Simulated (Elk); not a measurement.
# Bands of HoBi in the lowest magnetic state tried

Aim: the bands and densities of states of HoBi in the lowest state of several starts.

Calculated with Elk 11.2.3 (patched build); PBE; all-electron APW+lo, Dirac cores, scalar-relativistic bands.

## Step 1: The starting structure

It takes space group Fm-3m (No. 225, cubic). The conventional cell has a = 6.228 Å, b = 6.228 Å, c = 6.228 Å, α = 90.00°, β = 90.00°, γ = 90.00°. Ho has 6 Bi at 3.11 Å nearest. Nearest to Bi lie 6 Ho at 3.11 Å. Farther neighbours are not listed.

Structure file:

```cif
data_structure
_symmetry_space_group_name_H-M 'P 1'
_symmetry_Int_Tables_number 1
_cell_length_a 4.4039
_cell_length_b 4.4039
_cell_length_c 4.4039
_cell_angle_alpha 60.000
_cell_angle_beta 60.000
_cell_angle_gamma 60.000
_cell_volume 60.39
loop_
_atom_site_label
_atom_site_type_symbol
_atom_site_fract_x
_atom_site_fract_y
_atom_site_fract_z
_atom_site_occupancy
Ho1 Ho 0.00000 0.00000 0.00000 1
Bi2 Bi 0.50000 0.50000 0.50000 1
```

## Step 2: Ground-state run

Bands and densities of states are read from a converged potential, so the magnetic state comes first.

This is the lowest of the starts that converged (ferro +).

The last three numbers of an atom's line are a seed field in its sphere. It points against the wanted moment and shrinks by the factor reducebf each loop.

elk.in reads:

```
tasks
  0
  33
  73

xctype
  20

reducebf
  0.6

epsengy
  1e-05

maxscl
  100

rgkmax
  7.0

nempty
  12

swidth
  0.003

lmaxi
  3

spinpol
  .true.

sppath
  './'

avec
  0.00000000000 5.88460715208 5.88460715208
  5.88460715208 0.00000000000 5.88460715208
  5.88460715208 5.88460715208 0.00000000000

atoms
  2
  'Ho.in'
  1
  0.0000000000 0.0000000000 0.0000000000   0.000000 0.000000 -0.300000
  'Bi.in'
  1
  0.5000000000 0.5000000000 0.5000000000   0.000000 0.000000 0.000000

ngridk
  8 8 8

plot3d
  0 0 0
  1 0 0
  0 1 0
  0 0 1
  23 23 23
```

Command:

```
> OMP_NUM_THREADS=2 elk
```

Numbers of over 12 decimals in the logs are rounded to 6 here.

The program printed:

```text
Warning(gndstate): core states of species 2 leak from the muffin-tin :   0.6971360413E-03

--- INFO.OUT ---
┌─────────────────────────┐
│ Elk code version 11.2.3 │
└─────────────────────────┘

All units are atomic (Hartree, Bohr, etc.)

┌─────────────────────────────────────────────────┐
│ Ground-state run starting from atomic densities │
└─────────────────────────────────────────────────┘

Lattice vectors :
   0.000000000       5.884607152       5.884607152
   5.884607152       0.000000000       5.884607152
   5.884607152       5.884607152       0.000000000

Species : 1 (Ho)
 parameters loaded from : Ho.in
 name : holmium
 nuclear charge    :   -67.00000000
 electronic charge :    67.00000000
 atomic mass :    300649.5814
 muffin-tin radius :    2.800000000
 number of radial points in muffin-tin :   1393
 inner part over the whole radius :   0.9927969598E-02
 number on inner part of muffin-tin    :    998
 approximate nuclear radius :   0.9754464560E-04
 number of mesh points to nuclear radius :    514
 atomic positions (lattice), magnetic fields (Cartesian) :
  1 :   0.00000000  0.00000000  0.00000000    0.00000000  0.00000000 -0.30000000

Species : 2 (Bi)
 parameters loaded from : Bi.in
 name : bismuth
 nuclear charge    :   -83.00000000
 electronic charge :    83.00000000
 atomic mass :    380947.9285
 muffin-tin radius :    2.800000000
 number of radial points in muffin-tin :   1393
 inner part over the whole radius :   0.9976520004E-02
 number on inner part of muffin-tin    :   1001
 approximate nuclear radius :   0.1052171418E-03
 number of mesh points to nuclear radius :    526
 atomic positions (lattice), magnetic fields (Cartesian) :
  1 :   0.50000000  0.50000000  0.50000000    0.00000000  0.00000000  0.00000000

Total number of atoms per unit cell :    2
Total muffin-tin volume :    183.9046452
 ratio of muffin-tin to unit cell volume :   0.4512427918

Spin treatment :
 spin-polarised
 global magnetic field (Cartesian) :    0.000000000       0.000000000       0.000000000
 collinear magnetisation in z-direction

Number of Bravais lattice symmetries :   48
Number of crystal symmetries         :   48
Crystal has inversion symmetry
Real symmetric eigensolver will be used

k-point grid :      8     8     8
k-point offset :    0.000000000       0.000000000       0.000000000
k-point set is reduced with full crystal symmetry group
Total number of k-points :       29

Muffin-tin radius times maximum |G+k| :    7.000000000
 using average radius
Maximum |G+k| for APW functions       :    2.500000000
Maximum (1/2)|G+k|²                   :    3.125000000
Maximum |G| for potential and density :    12.00000000
Constant for pseudocharge density :    8
 order of it for each species :   15  15
 order of it for pair densities of each species (exact exchange by exxq0 0: 15) :   10  10
Radial integration step length :    1

G-vector grid sizes :     32    32    32
Number of G-vectors :    11935

Maximum angular momentum used for
 APW functions            :    8
 outer part of muffin-tin :    6
 inner part of muffin-tin :    3

Number of empty states         :     24
Total number of valence states :     86
Total number of core states    :    114

Third-order local-orbitals added for an l without core states : T
Total number of local-orbitals :     49

Exchange-correlation functional :     20     0     0
 Perdew-Burke-Ernzerhof, Phys. Rev. Lett. 77, 3865 (1996)
 gradient requirement :    1
 generalised gradient approximation (GGA)

Smearing type :    3
 Fermi-Dirac
Smearing width :   0.3000000000E-02
Effective electronic temperature (K) :    947.3250744

Mixing type :    3
 Broyden mixing, J. Phys. A: Math. Gen. 17, L317 (1984)

Kohn-Sham potential initialised from atomic data

┌──────────────────────────────┐
│ Self-consistent loop started │
└──────────────────────────────┘

┌─────────────────┐
│ Loop number : 1 │
└─────────────────┘

Energies :
 Fermi                       :     0.250973
 sum of occupied eigenvalues :     -21131.107995235
 electron kinetic            :      39062.178378037
 core electron kinetic       :      38676.984214402
 Coulomb                     :     -72601.419979743
 Coulomb potential           :     -59506.563930538
 nuclear-nuclear             :     -2731.1326039905
 electron-nuclear            :     -80283.968741221
 Hartree                     :      10413.681365468
 Madelung                    :     -42848.138014474
 xc potential                :     -686.10247150830
 xc effective B-field        :    -0.694409
 external B-field            :      0.000000
 exchange                    :     -656.30046131312
 correlation                 :     -8.959837
 electron entropic           :    -0.15630014793194E-02
 total energy                :     -34204.503463469
 (external B-field energy excluded from total)

Density of states at Fermi energy :    51.59130567
 (states/Hartree/unit cell)

Estimated indirect band gap :   0.5132774797E-03
 from k-point 22 to k-point 4
Estimated direct band gap   :   0.9367046301E-02
 at k-point 22

Charges :
 core                        :    114.0000000
 valence                     :    36.00000000
 interstitial                :    4.975501194
 muffin-tins (core leakage)
  species : 1 (Ho)
   atom 1                    :    62.74840458     (  0.3659480882E-05)
  species : 2 (Bi)
   atom 1                    :    82.27609423     (  0.7188589098E-03)
 total in muffin-tins        :    145.0244988
 total calculated charge     :    149.9989515
 total charge                :    150.0000000
 error                       :   0.1048488434E-02

Moments :
 interstitial                :   0.1758832481
 muffin-tins
  species : 1 (Ho)
   atom 1                    :    7.176647351
  species : 2 (Bi)
   atom 1                    :  -0.6595459628E-02
 total in muffin-tins        :    7.170051891
 total moment                :    7.345935140

[... earlier loops left out ...]

┌──────────────────┐
│ Loop number : 29 │
└──────────────────┘

Energies :
 Fermi                       :     0.218567
 sum of occupied eigenvalues :     -21125.475385468
 electron kinetic            :      39142.541482132
 core electron kinetic       :      38677.544904738
 Coulomb                     :     -72682.021048625
 Coulomb potential           :     -59390.555450675
 nuclear-nuclear             :     -2731.1326039905
 electron-nuclear            :     -80560.763050829
 Hartree                     :      10609.874606195
 Madelung                    :     -42986.743323287
 xc potential                :     -877.27855299691
 xc effective B-field        :    -0.182864
 external B-field            :      0.000000
 exchange                    :     -661.62232691537
 correlation                 :     -9.033939
 electron entropic           :    -0.13310735337724E-01
 total energy                :     -34210.149143190
 (external B-field energy excluded from total)

Density of states at Fermi energy :    520.8072064
 (states/Hartree/unit cell)

Estimated indirect band gap :   0.1139602301E-03
 from k-point 2 to k-point 25
Estimated direct band gap   :   0.2168258040E-03
 at k-point 25

Charges :
 core                        :    114.0000000
 valence                     :    36.00000000
 interstitial                :    3.266959485
 muffin-tins (core leakage)
  species : 1 (Ho)
   atom 1                    :    65.17709788     (  0.2967213710E-05)
  species : 2 (Bi)
   atom 1                    :    81.55594263     (  0.6971360413E-03)
 total in muffin-tins        :    146.7330405
 total calculated charge     :    149.9991359
 total charge                :    150.0000000
 error                       :   0.8640510619E-03

Moments :
 interstitial                :   0.6027270324E-01
 muffin-tins
  species : 1 (Ho)
   atom 1                    :    3.637314307
  species : 2 (Bi)
   atom 1                    :   0.2384640217E-01
 total in muffin-tins        :    3.661160709
 total moment                :    3.721433413

┌──────────────────────────────┐
│ Self-consistent loop stopped │
└──────────────────────────────┘

Warning : core states of species 2 leak from the muffin-tin :   0.6971360413E-03

Wrote STATE.OUT
```

The job ended after 2.4 min (2 threads of Arm Neoverse V2, shared host; peak memory 0.25 GiB; 4.7 min of CPU time).

Numbers from this step:

```yaml
density_of_states_at_the_fermi_level: 19.14 states/eV/cell
moment_between_the_spheres: 0.06027 μB
magnetization: 3.721 μB
final_state: ferromagnetic
largest_moment: 3.637 μB
```

## Step 3: Levels along a path and on the mesh

The potential is kept. Point names follow a standard table for this cell's lattice and can differ from other conventions. The density of states is interpolated from the levels on the mesh (so its value at the Fermi level can differ from the smeared one of the ground-state run), and the bands are solved anew along a path of special points.

Edit elk.in of step 2 so:

```diff
@@ -1,5 +1,5 @@
 tasks
-  0
-  33
-  73
+  10
+  20
+  15
 
@@ -44,3 +44,3 @@
   1
-  0.0000000000 0.0000000000 0.0000000000   0.000000 0.000000 -0.300000
+  0.0000000000 0.0000000000 0.0000000000   0.000000 0.000000 -0.000300
   'Bi.in'
@@ -52,7 +52,14 @@
 
-plot3d
-  0 0 0
-  1 0 0
-  0 1 0
-  0 0 1
-  23 23 23
+wplot
+  300 60 1
+  -0.35000 0.25000
+
+plot1d
+  7 84
+  0.00000000 0.00000000 0.00000000
+  0.50000000 0.00000000 0.50000000
+  0.62500000 0.25000000 0.62500000
+  0.37500000 0.37500000 0.75000000
+  0.00000000 0.00000000 0.00000000
+  0.50000000 0.50000000 0.50000000
+  0.50000000 0.25000000 0.75000000
```

Command:

```
> OMP_NUM_THREADS=2 elk
```

The program printed:

```text
┌─────────────────────────────────┐
│ Elk code version 11.2.3 started │
└─────────────────────────────────┘

Info(readinput): the functional depends on the density's gradient
 muffin-tin radial points multiplied by    2.00000
 (not where nrmtscf is given)

┌───────────────────┐
│ Current task : 10 │
└───────────────────┘

Info(writedos):
 Total density of states written to TDOS.OUT

 Partial density of states written to PDOS_Sss_Aaaaa.OUT
 for all species and atoms

 Spin-quantisation axis :    0.000000000       0.000000000       1.000000000

 Eigenvalues of a random matrix symmetrised with the site
 symmetries in the Yₗₘ basis written to ELMIREP.OUT for all
 species and atoms. Degenerate eigenvalues correspond to
 irreducible representations of each site symmetry group

 Interstitial density of states written to IDOS.OUT

 Fermi energy is at zero in plots

 DOS units are states/Hartree/unit cell

┌───────────────────┐
│ Current task : 20 │
└───────────────────┘

Info(bandstr):
 Band structure plot written to BAND.OUT

 Fermi energy is at zero in plot

 Vertex location lines written to BANDLINES.OUT

┌───────────────────┐
│ Current task : 15 │
└───────────────────┘

Info(writelsj):
 muffin-tin L, S and J expectation values written to LSJ.OUT

┌──────────────────┐
│ Elk code stopped │
└──────────────────┘
```

It took 75 s on 2 threads; peak memory 0.24 GiB; 2.3 min of CPU time.

The electronic bands at the labelled points (eV, zero at the Fermi level; # counts the bands kept):

```csv
point,up #8,up #9,up #10,up #11,down #5,down #6,down #7,down #8
Γ,1.54,1.54,1.54,1.93,0.01,0.01,0.02,1.85
halfway,-2.14,0.12,0.12,0.94,-0.01,0.00,0.00,0.06
X,-2.48,-0.11,-0.11,0.27,-0.02,-0.02,-0.02,0.03
0.57 of the way,-2.40,-1.28,-0.37,1.04,-0.02,-0.02,-0.01,0.02
U,-2.23,-2.20,-0.72,1.70,-0.02,-0.02,-0.01,0.00
0.55 of the way,-2.51,-1.84,-1.28,2.80,-0.03,-0.03,-0.01,0.01
K,-2.23,-2.20,-0.72,1.70,-0.02,-0.02,-0.01,0.00
0.47 of the way,-2.37,-0.90,-0.81,2.66,-0.03,-0.01,0.01,0.06
Γ,1.54,1.54,1.54,1.93,0.01,0.01,0.02,1.85
0.47 of the way,-1.73,-0.25,-0.25,2.31,-0.01,-0.01,0.02,0.11
L,-2.70,-1.23,-1.23,3.73,-0.04,-0.04,0.00,0.01
0.46 of the way,-2.70,-1.57,-1.12,3.09,-0.03,-0.03,0.00,0.01
W,-1.92,-1.92,-1.78,3.19,-0.03,-0.02,-0.02,0.01
```

The density of states has structure finer than the step of the table below, so its rows give means over 1 eV, whole bins alone (the curve runs from -9.52 to 6.75 eV). Peaks (eV: height): up -2.8: 37.7; down 0.0: 35.1; Ho1 f up -2.8: 37.1; Ho1 f down 0.0: 34.3; Bi2 p up -3.1: 0.298, -2.5: 0.408, -1.0: 1.000, 4.7: 0.170.

The density of states by energy, zero at the Fermi level; means over each step; values in states/eV/cell:

```csv
energy (eV),up,down,Ho1 f up,Ho1 f down,Bi2 p up,Bi2 p down
-5,0,0,0,0,0,0
-4,0.0715,0.0274,0.00319,5.8e-5,0.0206,0.00831
-3,7.53,0.654,6.77,0.00529,0.232,0.209
-2,0.652,0.516,0.125,0.0126,0.177,0.176
-1,1.38,1.68,0.0387,0.242,0.518,0.586
0,0.343,6.99,0.0113,6.58,0.135,0.113
1,0.137,0.187,0.00206,0.0609,0.0199,0.0360
2,0.516,0.368,0.00496,0.0149,0.0301,0.0251
3,0.970,0.785,0.00702,0.0173,0.0313,0.0325
4,1.61,1.69,0.00657,0.0130,0.0578,0.0477
5,1.48,1.37,0.0115,0.0146,0.0968,0.0934
6,0.637,0.902,0.00558,0.0106,0.0448,0.0518
```

## Step 4: Outcome

| Property | Result |
| --- | --- |
| state | ferromagnetic |
| largest moment | 3.64 μB |

In words: Right at the Fermi level (the table gives means over its steps) the density of states is 0.28 states/eV a cell for spin up and 35 for spin down. Within the window shown, the centres of the Ho1 f states of the two spins lie 2.7 eV apart, a rough measure of the splitting of the spins. The state is the lowest of the starts that converged; no opposed start was among them. These are Kohn–Sham levels without spin–orbit coupling. Open f shells have many stationary orbital fillings, so the state need not be the lowest, and spin-only moments miss the orbital part. Without a U the functional spreads the 4f electrons too much, so the state and its energies are unreliable.

[Logs and program files are shortened in this print: banners, set-up blocks, solver, clock and traceback lines can be left out without a mark of their own.]

[Logs are printed without paths, hosts, clocks, repeated set-up lines and the standing remarks that a program may print on its own settings, such as how far it seeks lower states.]

[Hosts, paths, dates, database ids (printed as entryN), source tags and the programs' standing remarks are cut or masked in the printed files.]

[Where a cell is said to come from a database of computed structures, the database is the Materials Project.]
